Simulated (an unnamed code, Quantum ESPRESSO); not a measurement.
**LiF: band edges in two programs**

Wanted: the same band-edge quantities of LiF from two programs at one cell.

Calculated with Quantum ESPRESSO 7.5 and the unnamed code; DFT LDA, scalar-relativistic, plane waves, PseudoDojo stringent norm-conserving pseudopotentials, in the first sound run; inputs show where later runs differ.

### 1. The structure

The structure is hexagonal, space group P6_3mc (No. 186). The conventional cell has a = 3.029 Å, b = 3.029 Å, c = 4.649 Å, α = 90.00°, β = 90.00°, γ = 120.00°. Nearest to Li lie 4 F at 1.82 to 1.83 Å. Nearest to F lie 4 Li at 1.82 to 1.83 Å. Farther neighbours and most contacts between anions are not listed.

Structure file:

```cif
data_structure
_symmetry_space_group_name_H-M 'P 1'
_symmetry_Int_Tables_number 1
_cell_length_a 3.0289
_cell_length_b 3.0289
_cell_length_c 4.6490
_cell_angle_alpha 90.000
_cell_angle_beta 90.000
_cell_angle_gamma 120.000
_cell_volume 36.94
loop_
_atom_site_label
_atom_site_type_symbol
_atom_site_fract_x
_atom_site_fract_y
_atom_site_fract_z
_atom_site_occupancy
Li1 Li 0.33333 0.66667 0.38422 1
Li2 Li 0.66667 0.33333 0.88422 1
F3 F 0.33333 0.66667 0.99078 1
F4 F 0.66667 0.33333 0.49078 1
```

### 2. Ground state, Quantum ESPRESSO

The self-consistent density of the unstrained cell, on which its band runs build.

Input file scf.in:

```
&CONTROL
  calculation = 'scf'
  prefix      = 'x'
  outdir      = './tmp'
  pseudo_dir  = './pseudo'
  tprnfor     = .true.
  tstress     = .true.
/
&SYSTEM
  ibrav       = 0
  nat         = 4
  ntyp        = 2
  ecutwfc     = 96.0
  occupations = 'fixed'
  nbnd        = 12
/
&ELECTRONS
  conv_thr         = 1.0d-12
  mixing_beta      = 0.7
  electron_maxstep = 100
/
ATOMIC_SPECIES
 Li      6.9400  Li.upf
 F      18.9984  F.upf
CELL_PARAMETERS angstrom
     3.028926639    0.000000000    0.000000000
    -1.514463319    2.623127416    0.000000000
     0.000000000    0.000000000    4.648956486
ATOMIC_POSITIONS crystal
 Li     0.333333333   0.666666667   0.384222858
 Li     0.666666667   0.333333333   0.884222858
 F      0.333333333   0.666666667   0.990775142
 F      0.666666667   0.333333333   0.490775142
K_POINTS automatic
 9 9 4 0 0 0
```

Run with:

```bash
$ OMP_NUM_THREADS=1 mpirun -n 4 pw.x -nk 4 -in scf.in > scf.out
```

The program printed:

```text
Program PWSCF v.7.5

     This program is part of the open-source Quantum ESPRESSO suite
     for quantum simulation of materials; please cite
         "P. Giannozzi et al., J. Phys.:Condens. Matter 21 395502 (2009);
         "P. Giannozzi et al., J. Phys.:Condens. Matter 29 465901 (2017);
         "P. Giannozzi et al., J. Chem. Phys. 152 154105 (2020);
     in publications or presentations arising from this work. More details at

     Message from routine setup:
     using ibrav=0 with symmetry is DISCOURAGED, use correct ibrav instead

     G-vector sticks info
     --------------------
     sticks:   dense  smooth     PW     G-vecs:    dense   smooth      PW
     Sum         859     859    253                31657    31657    5093

     Using Slab Decomposition

     bravais-lattice index     =            0
     lattice parameter (alat)  =       5.7238  a.u.
     unit-cell volume          =     249.2644 (a.u.)^3
     number of atoms/cell      =            4
     number of atomic types    =            2
     number of electrons       =        20.00
     number of Kohn-Sham states=           12
     kinetic-energy cutoff     =      96.0000  Ry
     charge density cutoff     =     384.0000  Ry
     scf convergence threshold =      1.0E-12
     mixing beta               =       0.7000
     number of iterations used =            8  plain     mixing
     Exchange-correlation= SLA  PW   NOGX NOGC
                           (   1   4   0   0   0   0   0)

     celldm(1)=   5.723842  celldm(2)=   0.000000  celldm(3)=   0.000000
     celldm(4)=   0.000000  celldm(5)=   0.000000  celldm(6)=   0.000000

     crystal axes: (cart. coord. in units of alat)
               a(1) = (   1.000000   0.000000   0.000000 )
               a(2) = (  -0.500000   0.866025   0.000000 )
               a(3) = (   0.000000   0.000000   1.534853 )

     reciprocal axes: (cart. coord. in units 2 pi/alat)
               b(1) = (  1.000000  0.577350 -0.000000 )
               b(2) = (  0.000000  1.154701  0.000000 )
               b(3) = (  0.000000 -0.000000  0.651528 )

     PseudoPot. # 1 for Li read from file:
     ./pseudo/Li.upf
     Pseudo is Norm-conserving, Zval =  3.0
     Using radial grid of 1944 points,  4 beta functions with:
                l(1) =   0
                l(2) =   0
                l(3) =   1
                l(4) =   1

     PseudoPot. # 2 for F  read from file:
     ./pseudo/F.upf
     Pseudo is Norm-conserving + core correction, Zval =  7.0
     Using radial grid of  824 points,  5 beta functions with:
                l(1) =   0
                l(2) =   0
                l(3) =   1
                l(4) =   1
                l(5) =   2

     atomic species   valence    mass     pseudopotential
     Li                3.00     6.94000     Li( 1.00)
     F                 7.00    18.99840     F ( 1.00)

     12 Sym. Ops. (no inversion) found ( 6 have fractional translation)

   Cartesian axes

     site n.     atom                  positions (alat units)
         1        Li     tau(   1) = (  -0.0000000   0.5773503   0.5897255  )
         2        Li     tau(   2) = (   0.5000000   0.2886751   1.3571519  )
         3        F      tau(   3) = (  -0.0000000   0.5773503   1.5206940  )
         4        F      tau(   4) = (   0.5000000   0.2886751   0.7532676  )

     number of k points=    36
                       cart. coord. in units 2pi/alat
        k(    1) = (   0.0000000   0.0000000   0.0000000), wk =   0.0061728
        k(    2) = (   0.0000000   0.0000000   0.1628821), wk =   0.0123457
        k(    3) = (   0.0000000   0.0000000  -0.3257641), wk =   0.0061728
        k(    4) = (   0.0000000   0.1283001   0.0000000), wk =   0.0370370
        k(    5) = (   0.0000000   0.1283001   0.1628821), wk =   0.0740741
        k(    6) = (   0.0000000   0.1283001  -0.3257641), wk =   0.0370370
        k(    7) = (   0.0000000   0.2566001   0.0000000), wk =   0.0370370
        k(    8) = (   0.0000000   0.2566001   0.1628821), wk =   0.0740741
        k(    9) = (   0.0000000   0.2566001  -0.3257641), wk =   0.0370370
        k(   10) = (   0.0000000   0.3849002   0.0000000), wk =   0.0370370
        k(   11) = (   0.0000000   0.3849002   0.1628821), wk =   0.0740741
        k(   12) = (   0.0000000   0.3849002  -0.3257641), wk =   0.0370370
        k(   13) = (   0.0000000   0.5132002   0.0000000), wk =   0.0370370
        k(   14) = (   0.0000000   0.5132002   0.1628821), wk =   0.0740741
        k(   15) = (   0.0000000   0.5132002  -0.3257641), wk =   0.0370370
        k(   16) = (   0.1111111   0.1924501   0.0000000), wk =   0.0370370
[...]
k(   29) = (   0.2222222   0.3849002   0.1628821), wk =   0.0740741
        k(   30) = (   0.2222222   0.3849002  -0.3257641), wk =   0.0370370
        k(   31) = (   0.2222222   0.5132002   0.0000000), wk =   0.0740741
        k(   32) = (   0.2222222   0.5132002   0.1628821), wk =   0.1481481
        k(   33) = (   0.2222222   0.5132002  -0.3257641), wk =   0.0740741
        k(   34) = (   0.3333333   0.5773503   0.0000000), wk =   0.0123457
        k(   35) = (   0.3333333   0.5773503   0.1628821), wk =   0.0246914
        k(   36) = (   0.3333333   0.5773503  -0.3257641), wk =   0.0123457

     Dense  grid:    31657 G-vectors     FFT dimensions: (  36,  36,  60)

     Initial potential from superposition of free atoms

     starting charge      19.9907, renormalised to      20.0000
     Starting wfcs are   12 randomized atomic wfcs

     per-process dynamical memory:    26.8 Mb

     Self-consistent Calculation

     iteration #  1     ecut=    96.00 Ry     beta= 0.70
     Davidson diagonalization with overlap
     ethr =  1.00E-02,  avg # of iterations =  4.9

     total energy              =    -127.57084252 Ry
     estimated scf accuracy    <       0.31777697 Ry

     iteration #  2     ecut=    96.00 Ry     beta= 0.70
     Davidson diagonalization with overlap
     ethr =  1.59E-03,  avg # of iterations =  2.2

     total energy              =    -127.66203805 Ry
     estimated scf accuracy    <       0.22046636 Ry

     iteration #  3     ecut=    96.00 Ry     beta= 0.70
     Davidson diagonalization with overlap
     ethr =  1.10E-03,  avg # of iterations =  2.1

     total energy              =    -127.70506927 Ry
     estimated scf accuracy    <       0.00147808 Ry

     iteration #  4     ecut=    96.00 Ry     beta= 0.70
     Davidson diagonalization with overlap
     ethr =  7.39E-06,  avg # of iterations =  2.8

     total energy              =    -127.70512602 Ry
     estimated scf accuracy    <       0.00033287 Ry

     iteration #  5     ecut=    96.00 Ry     beta= 0.70
     Davidson diagonalization with overlap
     ethr =  1.66E-06,  avg # of iterations =  2.2

     total energy              =    -127.70519498 Ry
     estimated scf accuracy    <       0.00000150 Ry

     iteration #  6     ecut=    96.00 Ry     beta= 0.70
     Davidson diagonalization with overlap
     ethr =  7.50E-09,  avg # of iterations =  1.4

     total energy              =    -127.70519506 Ry
     estimated scf accuracy    <       0.00000011 Ry

     iteration #  7     ecut=    96.00 Ry     beta= 0.70
     Davidson diagonalization with overlap
     ethr =  5.75E-10,  avg # of iterations =  2.0

     total energy              =    -127.70519509 Ry
     estimated scf accuracy    <       0.00000001 Ry

     iteration #  8     ecut=    96.00 Ry     beta= 0.70
     Davidson diagonalization with overlap
     ethr =  5.81E-11,  avg # of iterations =  2.0

     total energy              =    -127.70519509 Ry
     estimated scf accuracy    <          5.3E-10 Ry

     iteration #  9     ecut=    96.00 Ry     beta= 0.70
     Davidson diagonalization with overlap
     ethr =  2.63E-12,  avg # of iterations =  2.0

     End of self-consistent calculation

          k = 0.0000 0.0000 0.0000 (  3945 PWs)   bands (ev):

   -39.9153 -39.8464 -19.9193 -19.6177  -3.3184  -1.4238  -1.4238  -1.0323
    -1.0323  -0.7883   7.0847  11.4986

          k = 0.0000 0.0000 0.1629 (  3951 PWs)   bands (ev):

   -39.9052 -39.8565 -19.8798 -19.6670  -2.9736  -1.3669  -1.3669  -1.1934
    -1.0900  -1.0900   7.5743  10.4873

          k = 0.0000 0.0000-0.3258 (  3940 PWs)   bands (ev):

   -39.8808 -39.8808 -19.7783 -19.7783  -2.1121  -2.1121  -1.2288  -1.2288
    -1.2288  -1.2288   8.8499   8.8499

          k = 0.0000 0.1283 0.0000 (  3963 PWs)   bands (ev):

   -39.9094 -39.8443 -19.9030 -19.6172  -3.2486  -1.5597  -1.5070  -1.2153
    -1.0534  -0.8312   7.3782  11.6486

          k = 0.0000 0.1283 0.1629 (  3951 PWs)   bands (ev):

   -39.8998 -39.8538 -19.8656 -19.6639  -2.9293  -1.5090  -1.4417  -1.3990
    -1.1210  -1.0480   7.8103  10.5984

          k = 0.0000 0.1283-0.3258 (  3934 PWs)   bands (ev):

   -39.8767 -39.8767 -19.7694 -19.7694  -2.1536  -2.1536  -1.3041  -1.3041
    -1.2825  -1.2825   8.9928   8.9928

          k = 0.0000 0.2566 0.0000 (  3947 PWs)   bands (ev):

   -39.8938 -39.8393 -19.8584 -19.6183  -3.0692  -1.9503  -1.6982  -1.5661
    -1.1204  -0.9588   8.1514  11.9772

          k = 0.0000 0.2566 0.1629 (  3951 PWs)   bands (ev):

   -39.8858 -39.8473 -19.8272 -19.6577  -2.8362  -1.9393  -1.6529  -1.6166
    -1.2081  -1.0854   8.4450  10.8558

          k = 0.0000 0.2566-0.3258 (  3948 PWs)   bands (ev):

   -39.8665 -39.8665 -19.7465 -19.7465  -2.3220  -2.3220  -1.4208  -1.4208
    -1.4154  -1.4154   9.3778   9.3778

          k = 0.0000 0.3849 0.0000 (  3960 PWs)   bands (ev):

   -39.8746 -39.8353 -19.7982 -19.6275  -2.9553  -2.2715  -1.8950  -1.8690
    -1.2080  -1.1633   9.1752  12.1771

          k = 0.0000 0.3849 0.1629 (  3955 PWs)   bands (ev):

   -39.8688 -39.8410 -19.7766 -19.6560  -2.8625  -2.2951  -1.8326  -1.7993
    -1.3138  -1.1881   9.2993  11.0705

          k = 0.0000 0.3849-0.3258 (  3948 PWs)   bands (ev):

   -39.8548 -39.8548 -19.7197 -19.7197  -2.5976  -2.5976  -1.5616  -1.5616
    -1.4516  -1.4516   9.8765   9.8765

          k = 0.0000 0.5132 0.0000 (  3960 PWs)   bands (ev):

   -39.8598 -39.8348 -19.7456 -19.6460  -3.0886  -2.2035  -2.0152  -2.0147
    -1.3862  -1.2682  10.1553  11.7033

          k = 0.0000 0.5132 0.1629 (  3956 PWs)   bands (ev):

   -39.8560 -39.8384 -19.7340 -19.6636  -3.0313  -2.4303  -1.9119  -1.8161
    -1.3842  -1.3084  10.1235  10.9608

          k = 0.0000 0.5132-0.3258 (  3952 PWs)   bands (ev):

   -39.8472 -39.8472 -19.7018 -19.7018  -2.8016  -2.8016  -1.6544  -1.6544
    -1.4378  -1.4378  10.2657  10.2657

          k = 0.1111 0.1925 0.0000 (  3951 PWs)   bands (ev):

   -39.8986 -39.8407 -19.8725 -19.6174  -3.1191  -1.8428  -1.6940  -1.3669
    -1.1469  -0.9160   7.9138  11.8828

          k = 0.1111 0.1925 0.1629 (  3937 PWs)   bands (ev):

[...]
k = 0.1111 0.1925-0.3258 (  3940 PWs)   bands (ev):

[...]
k = 0.1111 0.3208 0.0000 (  3954 PWs)   bands (ev):

[...]
k = 0.1111 0.3208 0.1629 (  3955 PWs)   bands (ev):

[...]
k = 0.1111 0.3208-0.3258 (  3954 PWs)   bands (ev):

[...]
k = 0.1111 0.4491 0.0000 (  3956 PWs)   bands (ev):

[...]
k = 0.1111 0.4491 0.1629 (  3966 PWs)   bands (ev):

[...]
k = 0.1111 0.4491-0.3258 (  3962 PWs)   bands (ev):

[...]
k = 0.1111 0.5774 0.0000 (  3969 PWs)   bands (ev):

[...]
k = 0.1111 0.5774 0.1629 (  3969 PWs)   bands (ev):

[...]
k = 0.1111 0.5774-0.3258 (  3972 PWs)   bands (ev):

[...]
k = 0.2222 0.3849 0.0000 (  3979 PWs)   bands (ev):

[...]
k = 0.2222 0.3849 0.1629 (  3981 PWs)   bands (ev):

   -39.8605 -39.8389 -19.7510 -19.6568  -2.7391  -2.6426  -1.8553  -1.8320
    -1.5022  -1.1697   9.9039  11.3994

          k = 0.2222 0.3849-0.3258 (  3956 PWs)   bands (ev):

   -39.8497 -39.8497 -19.7071 -19.7071  -2.6040  -2.6040  -1.9559  -1.9559
    -1.2717  -1.2717  10.3689  10.3689

          k = 0.2222 0.5132 0.0000 (  3964 PWs)   bands (ev):

   -39.8517 -39.8363 -19.7190 -19.6549  -3.1327  -2.3991  -2.0230  -1.7753
    -1.5931  -1.3801  10.7578  12.2693

          k = 0.2222 0.5132 0.1629 (  3970 PWs)   bands (ev):

   -39.8493 -39.8385 -19.7125 -19.6672  -3.0005  -2.4490  -2.1662  -1.8851
    -1.4645  -1.2526  10.7972  11.6858

          k = 0.2222 0.5132-0.3258 (  3980 PWs)   bands (ev):

   -39.8438 -39.8438 -19.6927 -19.6927  -2.6905  -2.6905  -2.1375  -2.1375
    -1.2372  -1.2372  11.0289  11.0289

          k = 0.3333 0.5774 0.0000 (  3957 PWs)   bands (ev):

   -39.8420 -39.8420 -19.6818 -19.6818  -3.2249  -2.1499  -2.1499  -1.9591
    -1.4995  -1.4995  11.1975  12.5379

          k = 0.3333 0.5774 0.1629 (  3969 PWs)   bands (ev):

   -39.8419 -39.8419 -19.6846 -19.6846  -3.0584  -2.2466  -2.2466  -2.1662
    -1.3408  -1.3408  11.3235  12.2076

          k = 0.3333 0.5774-0.3258 (  3978 PWs)   bands (ev):

   -39.8418 -39.8418 -19.6874 -19.6874  -2.6323  -2.6323  -2.3172  -2.3172
    -1.2068  -1.2068  11.6851  11.6851

     highest occupied, lowest unoccupied level (ev):    -0.7883    7.0847

!    total energy              =    -127.70519509 Ry
     estimated scf accuracy    <          6.3E-13 Ry

     The total energy is the sum of the following terms:
     one-electron contribution =     -61.91705853 Ry
     hartree contribution      =      38.15404097 Ry
     xc contribution           =     -28.47739280 Ry
     ewald contribution        =     -75.46478473 Ry

     convergence has been achieved in   9 iterations

     Forces acting on atoms (cartesian axes, Ry/au):

     atom    1 type  1   force =     0.00000000    0.00000000    0.00000366
     atom    2 type  1   force =    -0.00000000   -0.00000000    0.00000366
     atom    3 type  2   force =     0.00000000    0.00000000   -0.00000366
     atom    4 type  2   force =     0.00000000   -0.00000000   -0.00000366

     Total force =     0.000007     Total SCF correction =     0.000000

     Computing stress (Cartesian axis) and pressure

          total   stress  (Ry/bohr**3)                   (kbar)     P=       -0.19
  -0.00000115   0.00000000   0.00000000           -0.17        0.00        0.00
   0.00000000  -0.00000115   0.00000000            0.00       -0.17        0.00
   0.00000000   0.00000000  -0.00000148            0.00        0.00       -0.22

     Writing all to output data dir ./tmp/x.save/ :
     XML data file, charge density, pseudopotentials, collected wavefunctions

   JOB DONE.
```

Elapsed: 7.2 s, on 4 MPI ranks of Arm Neoverse V1, shared host; peak memory 0.08 GiB.

A gap read on the k-mesh alone can miss the band edges.

This step gave:

* free energy: -1737.5177 eV
* energy per atom: -434.3794 eV
* volume per atom: 9.234 Å³
* pressure: -0.01867 GPa
* gap on the ground-state mesh: 7.873 eV

At this level the gap is 7.87 eV on the k-mesh of the self-consistent run, which can miss the band edges.

(Continued in part 2 of 4.)

[Launcher and loader lines and one remark on files are left out of these logs.]

[Logs are printed without paths, hosts, clocks, repeated set-up lines and the standing remarks that a program may print on its own settings, such as how far it seeks lower states.]

[Hosts, paths, dates, database ids (printed as entryN), source tags and the programs' standing remarks are cut or masked in the printed files.]
